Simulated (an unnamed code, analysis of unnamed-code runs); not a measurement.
# Hyperfine coupling of the F+ centre in corundum (PBEsol), part 2 of 2

Subject: F+ centre in corundum. Wanted: its hyperfine coupling, in one set-up (PBEsol, 80-site cell, PBEsol lattice, 420 eV, k: the single point 1/4 1/4 1/4 then 2x2x2 shifted 0.5 0.5 0.5). The model is a cell of 80 host atoms with 1 O taken out. The isotropic coupling follows from the spin density at the nucleus, the nuclear g-factor and the total spin. A local or semilocal functional is the cheapest first rung.

unnamed code; PBEsol, 80-site cell, PBEsol lattice, 420 eV, k: the single point 1/4 1/4 1/4 then 2x2x2 shifted 0.5 0.5 0.5.

So far: The structure; Relaxation, charge +1.

### 2. Relaxation, charge +1 (continued)

Level of this step: plane-wave PAW DFT, PBEsol; relaxation of all atoms of a defect supercell (unnamed code).

Step by step:

```csv
step,energy less that of the first step (eV),largest force component (eV/Å)
1,0.0000,1.8769
2,-0.5824,0.6660
3,-0.7070,0.1459
4,-0.7183,0.0612
5,-0.7207,0.0022
```

Forces are held to the 2 operations that the run works with; a distortion that breaks them can't arise in this run.

The atoms that moved most (Å):

```csv
atom,dx,dy,dz,length
Al31,-0.037,-0.084,-0.064,0.111
Al71,0.091,-0.010,0.064,0.111
Al24,-0.031,0.071,0.067,0.103
Al23,-0.046,0.062,-0.067,0.103
O69,-0.004,-0.062,0.008,0.062
O8,0.055,-0.027,-0.008,0.062
O27,-0.019,-0.029,0.036,0.050
O35,0.034,0.002,-0.036,0.050
```

Neighbours of the ideal centre at the end:

```csv
atom,distance (Å)
Al31,1.970
Al71,1.970
Al23,2.079
Al24,2.079
O69,2.471
O8,2.471
O26,2.599
O65,2.599
```

This step gave:

```yaml
free_energy: -43275.7509 eV
total_moment: 1 μB
integral_of_the_absolute_spin_density: 1.032 μB
spin_contamination: 0.002009
```

The relaxation ends 9.1 meV an atom lower, with a largest force component of 0.0022 eV/Å.

### 3. Contact spin densities

The relaxed structure is kept, and the final numbers are taken at the final level and k-points.

This step: plane-wave PAW DFT, PBEsol; single point of a defect supercell.

Contents of point/input.yaml:

```yaml
crystal:
  lattice:
    - [4.77379118, 2.75614962, 8.67639446]
    - [-4.77379118, 2.75614962, 8.67639446]
    - [0.0, -5.51229924, 8.67639446]
  atoms:
    - { symbol: Al, position: [0.17504528, 0.177684108, 0.175083454] }
    - { symbol: Al, position: [0.073792604, 0.074577703, 0.072199781] }
[... 5 atom lines left out ...]
    - { symbol: O, position: [0.2259313, 0.020175462, 0.378022006] }
[... 6 atom lines left out ...]
    - { symbol: O, position: [0.277985111, 0.474374806, 0.625181576] }
[... 7 atom lines left out ...]
    - { symbol: Al, position: [0.320289689, 0.829980785, 0.313850257] }
    - { symbol: Al, position: [0.429710311, 0.936149743, 0.420019215] }
[... 1 atom line left out ...]
    - { symbol: O, position: [0.12748285, 0.777336397, 0.472675312] }
    - { symbol: O, position: [0.469695355, 0.626674697, 0.282765655] }
[... 3 atom lines left out ...]
    - { symbol: Al, position: [0.164706793, 0.672382163, 0.683708638] }
[... 3 atom lines left out ...]
    - { symbol: O, position: [0.280304645, 0.967234345, 0.623325303] }
[... 1 atom line left out ...]
    - { symbol: O, position: [0.472014889, 0.624818424, 0.775625194] }
[... 27 atom lines left out ...]
    - { symbol: O, position: [0.62251715, 0.777324688, 0.472663603] }
[... 3 atom lines left out ...]
    - { symbol: O, position: [0.5240687, 0.871977994, 0.229824538] }
[... 1 atom line left out ...]
    - { symbol: Al, position: [0.585293207, 0.566291362, 0.577617837] }
[... 7 atom lines left out ...]
    - { symbol: O, position: [0.527989922, 0.8752574, 0.721296747] }
total_charge: 1
basis:
  ecutwfc: 420
  xc_grid: 2
hamiltonian:
  xc: pbesol
kpoints:
  mp_grid: { grid: [2, 2, 2], shift: [0.5, 0.5, 0.5] }
magnetization:
  spin_polarized: true
  initial_magnetization: 1
  spin_locking: { lock_magnetization: hard }
scf:
  occupations: { method: fermi_dirac, width: 0.01 }
  max_iter: 120
output:
  forces: true
  efg: {}
  eigenvalues: true
checkpoint:
  read: "../relax.run"
```

The run is started by

```sh
dft run input.yaml --threads 2 --pin off --max-ram 3768MiB --backend cpu --events-out ev --progress --plain --runs-dir out
```

Numbers of over 12 decimals in the logs are rounded to 6 here.

The log of the run:

```text
[...]
Crystal: 79 atoms, lattice volume = 684.947 Å³
Basis set: ecut = 420 eV, 13367 PW (Γ), exchange–correlation on 144×144×144 points (8 copies of the dense FFT grid, shifted against one another)
Bands: 268, of which v1, the nominal top of the filled ones, is band 189 counted from 1 (188 counted from 0)
Symmetry: 2 space group operations
[...]
k-points: 3 of 8 (time reversal used)
[...]
Starting moments: Σ|m| = 1 μB on 79 of 79 sites; this step starts from the density that it was given
[...]
iter 1 solved again at ethr=3.46e-7 eV; its pass at ethr=3.10e-3 eV (dr2=1.31e-3 eV) is discarded
[...]
atom  27  O  V_zz =    -3.545194   η = 0.6305   by run symmetry: allowed
[...]
atom  31  Al V_zz =    +2.262107   η = 0.2686   by run symmetry: allowed
[...]
atom  35  O  V_zz =    -3.545194   η = 0.6305   by run symmetry: allowed
[...]
atom  65  O  V_zz =    -4.628239   η = 0.6761   by run symmetry: allowed
[...]
atom  69  O  V_zz =    -4.183724   η = 0.3498   by run symmetry: allowed
[...]
atom  71  Al V_zz =    +2.262107   η = 0.2686   by run symmetry: allowed
[...]
--- Band table (eV; the first three rows and the last of 6) ---
[...]
[... further k-points left out ...]
[key lines of the parts left out:]
SCF converged after 7 iterations
Magnetization: 1.0000 μB (189.0000 up, 188.0000 down)
Free energy (F): -43276.010638 eV
Fermi energy:    10.598330 (↑ 11.919265, ↓ 9.292662) eV
```

Run time: 1.7 min. Hardware: 2 threads of Intel Xeon Gold 6455B (Sapphire Rapids), shared host; peak memory 2.5 GiB; 3.2 min of CPU time.

Read from the output:

```
free energy                           : -43276.0106 eV
total moment                          : 1 μB
integral of the absolute spin density : 1.028 μB
spin contamination                    : 0.001931
```

The atoms' spheres hold 0.27 of the 1 μB, none over 0.03 μB.

Isotropic hyperfine couplings from the contact spin densities (Fermi contact term with core polarisation, no dipolar part), the largest:

```csv
atom,isotope,distance from the centre (Å),contact spin density (e/Å³),A (MHz)
Al31,27Al,1.97,0.911,157.3
Al71,27Al,1.97,0.911,157.3
Al23,27Al,2.08,0.212,36.5
Al24,27Al,2.08,0.212,36.5
O26,17O,2.60,0.275,-24.7
O65,17O,2.60,0.275,-24.7
O8,17O,2.47,0.247,-22.2
O69,17O,2.47,0.247,-22.2
O15,17O,2.71,0.151,-13.5
O37,17O,2.71,0.151,-13.5
```

### 4. Summary of results

| Property | Result |
| --- | --- |
| 27Al, the pair with the larger coupling | 157.3 MHz |
| 27Al, the pair with the smaller coupling | 36.5 MHz |
| integral of the absolute spin density | 1.03 μB |
| time of the whole chain | 3.4 min on 2 threads |

27Al, the pair with the larger coupling: computed 157.3 MHz, measured 147 MHz; 10.3 MHz (7 %) above the measurement. 27Al, the pair with the smaller coupling: computed 36.5 MHz, measured 29.8 MHz; 6.7 MHz (23 %) above the measurement. Only the isotropic (Fermi contact) part is computed, with core polarisation; no vibrational averaging.

[Logs are printed without paths, hosts, clocks, repeated set-up lines and the standing remarks that a program may print on its own settings, such as how far it seeks lower states.]

[Hosts, paths, dates, database ids (printed as entryN), source tags and the programs' standing remarks are cut or masked in the printed files.]

[For some hosts the program warned that the k-mesh of the response run may be too coarse for force constants and the static dielectric constant; such warnings are not shown here.]
